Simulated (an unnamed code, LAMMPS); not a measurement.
## Molecular dynamics of liquid aqueous KCl at 298 K (187 atoms)

How do the atoms of liquid aqueous KCl at 298 K (187 atoms) move, and what local order do they keep?

Calculated with the unnamed code; Kohn-Sham DFT, PBE, PAW (set soft_2), plane waves.

### Step 1. The starting structure

The cell holds 187 atoms: 59 O, 118 H, 5 K and 5 Cl. Its edges and angles: a = 12.675 Å, b = 12.675 Å, c = 12.675 Å, α = 90.0°, β = 90.0°, γ = 90.0°. 59 H2O, 5 K+, 5 Cl- placed at random, at 1.17 g/cm³; overlaps pushed apart, then 10 ps at 398 K with Joung-Cheatham ions (J. Phys. Chem. B 112, 9020 (2008)); SPC/E water (Berendsen, Grigera and Straatsma, J. Phys. Chem. 91, 6269 (1987)). Snapshot after 20 ps at 298 K and fixed volume.

What the set-up can't give: The network of contacts between molecules at the start is that of the classical potential that made the cell. The functional has no dispersion term, which matters for the binding between molecules or layers. The density was typed from a rule of thumb and may lie off the real one at this temperature. Only the Γ point is sampled, in a cell whose shortest periodic width is 13 Å.

### Step 2. How the cell was made

A classical potential makes the cell.

This step: classical MD, Joung-Cheatham ions (J. Phys. Chem. B 112, 9020 (2008)); SPC/E water (Berendsen, Grigera and Straatsma, J. Phys. Chem. 91, 6269 (1987)) (LAMMPS 22 Jul 2025 - Update 4).

File in.lmp:

```
# liquid aqueous KCl
units real
atom_style full
boundary p p p
bond_style harmonic
angle_style harmonic
dihedral_style opls
improper_style harmonic
special_bonds lj 0 0 0.5 coul 0 0 0.75
read_data data.lmp
neigh_modify delay 0 every 1 check yes one 4000
comm_modify cutoff 12.0
timestep 0.5
thermo_style custom step time temp pe press density
thermo_modify norm yes
# push overlapping molecules apart
pair_style soft 2.6
pair_coeff * * 0.0
variable a equal ramp(1,60)
fix ad all adapt 1 pair soft a * * v_a
velocity all create 398 483525 mom yes dist gaussian
fix lim all nve/limit 0.03
fix lan all langevin 398 398 50 483526 zero yes
thermo 1000
run 3000 post no
unfix ad
pair_style lj/cut/coul/long 9.0
pair_modify mix arithmetic tail yes
pair_coeff 1 1 0.1553 3.1660   # O
pair_coeff 2 2 0.0000 1.0000   # H
pair_coeff 3 3 0.4297 2.8384   # K
pair_coeff 4 4 0.0128 4.8305   # Cl
kspace_style pppm 1.0e-4
thermo 100
# [... 17 lines left out ...]
compute msd all msd com yes
thermo 5000
fix md all nvt temp 298 298 100
run 20000 post no
print "== T298: mean square displacement over the hold $(c_msd[4]:%.2f) A^2"
unfix md
uncompute msd
write_dump all custom T298.dump id type xs ys zs modify sort id
```

Started as:

```bash
> lmp -in in.lmp -log none -nocite
```

Numbers of over 12 decimals in the logs are rounded to 6 here.

Output:

```text
LAMMPS (22 Jul 2025 - Update 4)
Reading data file ...
  orthogonal box = (0 0 0) to (12.67501 12.67501 12.67501)
  187 atoms
  orthogonal box = (0 0 0) to (12.67501 12.67501 12.67501)
  118 bonds
  59 angles
   Step          Time           Temp          PotEng         Press         Density
         0   0              398            0.19043144     8119.6205      1.1706999
      1000   500            377.48088      0.83657935     23009.448      1.1706999
      2000   1000           415.53343      0.6488185      27162.068      1.1706999
      3000   1500           373.48856      0.65741932     32446.743      1.1706999
[... 29 lines left out ...]
   Step          Time           Temp          PotEng         Press         Density
[... 4 lines left out ...]
   Step          Time           Temp          PotEng         Press         Density
[... 2 lines left out ...]
     25000   24000          294.61038     -8.0373992     -1473.1338      1.1706999
     30000   29000          299.21598     -8.0878968     -1979.6347      1.1706999
     35000   34000          330.813       -7.9921683     -667.61305      1.1706999
     37000   36000          287.3492      -7.8975139     -1976.317       1.1706999
== T298: mean square displacement over the hold 17.27 A^2
```

The input also reads data.lmp (atoms, bonds and types; not printed here).

### Step 3. Single point at the start

A single point comes first, to see the forces before anything moves.

File input.yaml:

```yaml
crystal:
  lattice:
    - [12.67501, 0.0, 0.0]
    - [0.0, 12.67501, 0.0]
    - [0.0, 0.0, 12.67501]
  atoms:
    - { symbol: O, position: [0.3123, 0.6264, 0.54839] }
    - { symbol: H, position: [0.32179, 0.68214, 0.60341] }
    - { symbol: H, position: [0.34383, 0.5587, 0.57383] }
    - { symbol: O, position: [0.66589, 0.04026, 0.02791] }
    - { symbol: H, position: [0.64366, 0.09696, 0.97776] }
    - { symbol: H, position: [0.7383, 0.01531, 0.00897] }
    - { symbol: O, position: [0.07399, 0.97979, 0.41414] }
    - { symbol: H, position: [0.14947, 0.96074, 0.40134] }
    - { symbol: H, position: [0.06638, 0.00976, 0.48672] }
    - { symbol: O, position: [0.37703, 0.0842, 0.82304] }
    - { symbol: H, position: [0.42091, 0.07697, 0.75787] }
    - { symbol: H, position: [0.30198, 0.09778, 0.80284] }
    - { symbol: O, position: [0.92433, 0.40951, 0.82796] }
    - { symbol: H, position: [0.95144, 0.47821, 0.80022] }
    - { symbol: H, position: [0.84546, 0.4096, 0.82591] }
    - { symbol: O, position: [0.95986, 0.18754, 0.51825] }
    - { symbol: H, position: [0.90682, 0.20673, 0.57343] }
    - { symbol: H, position: [0.02228, 0.23545, 0.52398] }
    - { symbol: O, position: [0.7893, 0.51687, 0.20553] }
    - { symbol: H, position: [0.77971, 0.47407, 0.2711] }
    - { symbol: H, position: [0.86626, 0.52896, 0.19304] }
    - { symbol: O, position: [0.10973, 0.81764, 0.58275] }
    - { symbol: H, position: [0.05424, 0.76599, 0.5609] }
    - { symbol: H, position: [0.07689, 0.88859, 0.59338] }
    - { symbol: O, position: [0.76207, 0.7742, 0.47095] }
    - { symbol: H, position: [0.71235, 0.76071, 0.4112] }
    - { symbol: H, position: [0.82561, 0.72807, 0.46321] }
    - { symbol: O, position: [0.77341, 0.43917, 0.41007] }
    - { symbol: H, position: [0.82784, 0.49161, 0.43269] }
    - { symbol: H, position: [0.7236, 0.42558, 0.46972] }
    - { symbol: O, position: [0.92728, 0.08769, 0.02425] }
    - { symbol: H, position: [0.97048, 0.05639, 0.08238] }
    [... 149 atom lines left out ...]
    - { symbol: K, position: [0.99598, 0.33019, 0.01338] }
    - { symbol: Cl, position: [0.63093, 0.35034, 0.58159] }
    - { symbol: Cl, position: [0.47003, 0.97069, 0.4689] }
    - { symbol: Cl, position: [0.23288, 0.44177, 0.80764] }
    - { symbol: Cl, position: [0.027, 0.54088, 0.15681] }
    - { symbol: Cl, position: [0.93935, 0.60856, 0.48406] }
kpoints:
  mp_grid: { grid: [1, 1, 1] }
hamiltonian:
  xc: pbe
scf:
  occupations: { method: fixed }
output:
  forces: true
```

Started as:

```bash
> dft run input.yaml --threads 4 --pin off --max-ram 8192MiB --backend cpu --events-out ev --progress --plain --runs-dir out
```

Output:

```text
Engine: dft, aarch64-unknown-linux-gnu
Pseudopotentials: kind: paw
Pseudopotential: O, paw, valence charge 6, recommended cutoff 420 eV (normal), O.paw
Pseudopotential: H, paw, valence charge 1, recommended cutoff 420 eV (normal), H.paw
Pseudopotential: K, paw, valence charge 9, recommended cutoff 420 eV (normal), K.paw
Pseudopotential: Cl, paw, valence charge 7, recommended cutoff 420 eV (normal), Cl.paw
[... 5 lines on functional and potentials left out ...]
Crystal: 187 atoms, lattice volume = 2036.315 Å³
Basis set: ecut = 420 eV, 39607 PW (Γ), exchange–correlation on 180×180×180 points (8 copies of the dense FFT grid, shifted against one another)
Bands: 463, of which v1, the nominal top of the filled ones, is band 276 counted from 1 (275 counted from 0)
Symmetry: 1 space group operations
Space group: P1 (ITA 1), of the structure as read, at distance tolerance 1.3e-4 Å
k-points: 1
[... 9 lines on functional and potentials left out ...]
Initial density: superposition of atomic densities (neutral atoms: chi_scale 0, normalization atom), corrected by the library's trained network
Initial wavefunctions: pseudopotential atomic-orbital guess
Functional: x = pbe(κ = 0.804, μ = 0.219515), c = pbe(β = 0.066725)
SCF iter   1: F=—  HF=-48478.561247 eV  |F-HF|=—  |Δ(HF+E_count)|=         —  Δρ=2.81e-3  dr2=2.39e-1  ethr=1.77e-3  ⟨swp⟩=5.0  Hψ=1468  notcnv=0  defer=185
preconditioner: auto → Resta (q_TF=auto, 2.195 Å⁻¹)  ε∞=2.2  [insulator: Δε(μ)=4.004 eV  Ē_g=17.355 eV  n_scr=364 (ndim 8)  ℏωp=19.2 eV  f_vac=0.228  ε∞_Penn≈2.2]
SCF iter   2: F=—  HF=-48478.445655 eV  |F-HF|=—  |Δ(HF+E_count)|=   1.16e-1  Δρ=1.40e-3  dr2=5.34e-2  ethr=4.32e-5  ⟨swp⟩=2.0  Hψ=606  notcnv=0  defer=185
SCF iter   3: F=—  HF=-48478.410558 eV  |F-HF|=—  |Δ(HF+E_count)|=   3.51e-2  Δρ=6.55e-4  dr2=1.36e-2  ethr=9.68e-6  ⟨swp⟩=3.0  Hψ=510  notcnv=0  defer=82
automatic band count: iteration 3 solves 360 bands in place of 463: the levels show a gap, and the empty bands left out lie too high to hold charge; the band table lists the bands solved (type scf.n_extra_bands for more)
SCF iter   4: F=—  HF=-48478.406100 eV  |F-HF|=—  |Δ(HF+E_count)|=   4.46e-3  Δρ=2.09e-4  dr2=9.83e-4  ethr=2.46e-6  ⟨swp⟩=3.0  Hψ=511  notcnv=0  defer=82
SCF iter   5: F=—  HF=-48478.406120 eV  |F-HF|=—  |Δ(HF+E_count)|=   2.03e-5  Δρ=8.25e-5  dr2=1.22e-4  ethr=1.78e-7  ⟨swp⟩=2.0  Hψ=503  notcnv=0  defer=82
SCF iter   6: F=—  HF=-48478.406127 eV  |F-HF|=—  |Δ(HF+E_count)|=   6.65e-6  Δρ=3.88e-5  dr2=2.17e-5  ethr=2.21e-8  ⟨swp⟩=2.0  Hψ=554  notcnv=0  defer=82
SCF iter   7: F=—  HF=-48478.406565 eV  |F-HF|=—  |Δ(HF+E_count)|=   4.38e-4  Δρ=8.68e-6  dr2=1.27e-6  ethr=3.93e-9  ⟨swp⟩=2.0  Hψ=634  notcnv=0  defer=77
SCF iter   8: F=—  HF=-48478.406566 eV  |F-HF|=—  |Δ(HF+E_count)|=   1.06e-6  Δρ=3.38e-6  dr2=1.98e-7  ethr=2.30e-10  ⟨swp⟩=2.0  Hψ=538  notcnv=0  defer=77
SCF iter   9: F=-48478.406566 eV  HF=-48478.406566 eV  |F-HF|=5.79e-9  |Δ(HF+E_count)|=   5.74e-8  Δρ=1.37e-6  dr2=3.03e-8  ethr=1.81e-11  ⟨swp⟩=4.0  Hψ=1108  notcnv=0
SCF 1 converged in 9 iterations: F = -48478.406566 eV  dr2 = 3.03e-8
  greatest PAW one-centre occupation: 0.987 electrons in one spin orbital (limit 2), on the K atom at site 179 (counted from 0), in its partial waves of l = 0
SCF converged after 9 iterations
Free energy (F): -48478.406566 eV
Harris-Foulkes:  -48478.406566 eV  (|F-HF|=5.79e-9)
Internal energy: -48478.406566 eV  (E = F + TS)
E sigma→0 (E₀):  -48478.406566 eV
Fermi energy:    -1.325488 eV
--- Per-component energies (eV) ---
  E_band       = -5135.616167
  E_kinetic    = 13984.933065
  E_local      = -41289.283014  (includes V_loc(G=0)·N_el)
  E_nonlocal   = 3238.936701
  E_hartree    = 14778.163558
  E_xc         = -6568.636900
  E_vxc        = -8280.533480  (∫ρ·V_xc dr)
  E_paw        = -16623.106293  (= ΣΔE_a)
  E_vpaw       = -2345.992285  (= ΣTr[D̂ρ^β])
  E_aug_tail   = 0.010284  (compensation charges beyond the density's cutoff)
  E_ewald      = -15999.423967
  E_smearing   = -0.000000  (= −TS)
  E_closure    = -0.000000  (closes the sum)
  Σ components = -48478.406566   (vs F -48478.406566, Δ=0.00e0)
--- Forces (eV/Å), atoms counted from 1 ---
  atom   1  O     -0.06984736     0.46453650     0.55292836
  atom   2  H      0.03568068    -0.87163574    -0.76098237
  atom   3  H     -0.01925386     0.51960737    -0.16718089
  atom   4  O     -0.03954898     0.98065637    -0.02442255
  atom   5  H      0.64144520    -1.01662932     0.45628743
  atom   6  H     -1.17002559     0.36993250    -0.49268240
  atom   7  O      0.75656850     0.30125647     0.38709473
  atom   8  H     -1.07995230     0.22562947     0.62474765
  atom   9  H      0.46457863    -0.51499626    -1.31454359
  atom  10  O     -0.31516620     0.12036647    -0.40446827
  atom  11  H     -0.77911936     0.55624219     0.57034656
  atom  12  H      1.05610085     0.11260576    -0.09636612
  atom  13  O      0.06083010    -0.15445890    -0.05712780
  atom  14  H     -0.48304625    -0.55482020    -0.06217118
[...]
atom 186  Cl     0.26232462     0.25907423     0.06614438
  atom 187  Cl     0.14964140     0.08855342     0.11638762
  max |Σ_I F_I| component: 4.38e-5 eV/Å
```

It took 14 s on 4 threads of Arm Neoverse V2, shared host; peak memory 2.5 GiB; 56 s of CPU time.

Numbers from this run:

| Quantity | Value |
| --- | --- |
| free energy | -48478.4066 eV |
| free energy per atom | -259.2428 eV/atom |
| SCF cycles | 9 |
| r.m.s. force component | 0.5274 eV/Å |
| longest force | 1.663 eV/Å |
| Fermi energy | -1.325 eV |

The r.m.s. force component of 0.53 eV/Å sets the starting point.

Neighbours are counted within 1.21 Å (H-O), 3.52 Å (O-K), 3.77 Å (Cl-K).

Length of the force by element and coordination:

```
element  coordination  atoms  mean length of the force (eV/Å)  spread   least   most
     Cl           all      5                            0.325   0.210   0.124  0.713
     Cl             0      3                            0.347   0.261   0.124  0.713
     Cl             2      2                            0.292  0.0827   0.209  0.375
      H           all    118                            0.999   0.289   0.382   1.66
      K           all      5                            0.245   0.111   0.144  0.458
      K             6      1                            0.458       0   0.458  0.458
      K             7      4                            0.191  0.0356   0.144  0.243
      O           all     59                            0.623   0.269  0.0918   1.22
      O             2     31                            0.582   0.290  0.0918   1.22
      O             3     26                            0.672   0.243   0.176   1.12
      O             4      2                            0.626  0.0404   0.586  0.666
```

(Continued in part 2 of 3.)

[Logs are printed without paths, hosts, clocks, repeated set-up lines and the standing remarks that a program may print on its own settings, such as how far it seeks lower states.]

[Hosts, paths, dates, database ids (printed as entryN), source tags and the programs' standing remarks are cut or masked in the printed files.]
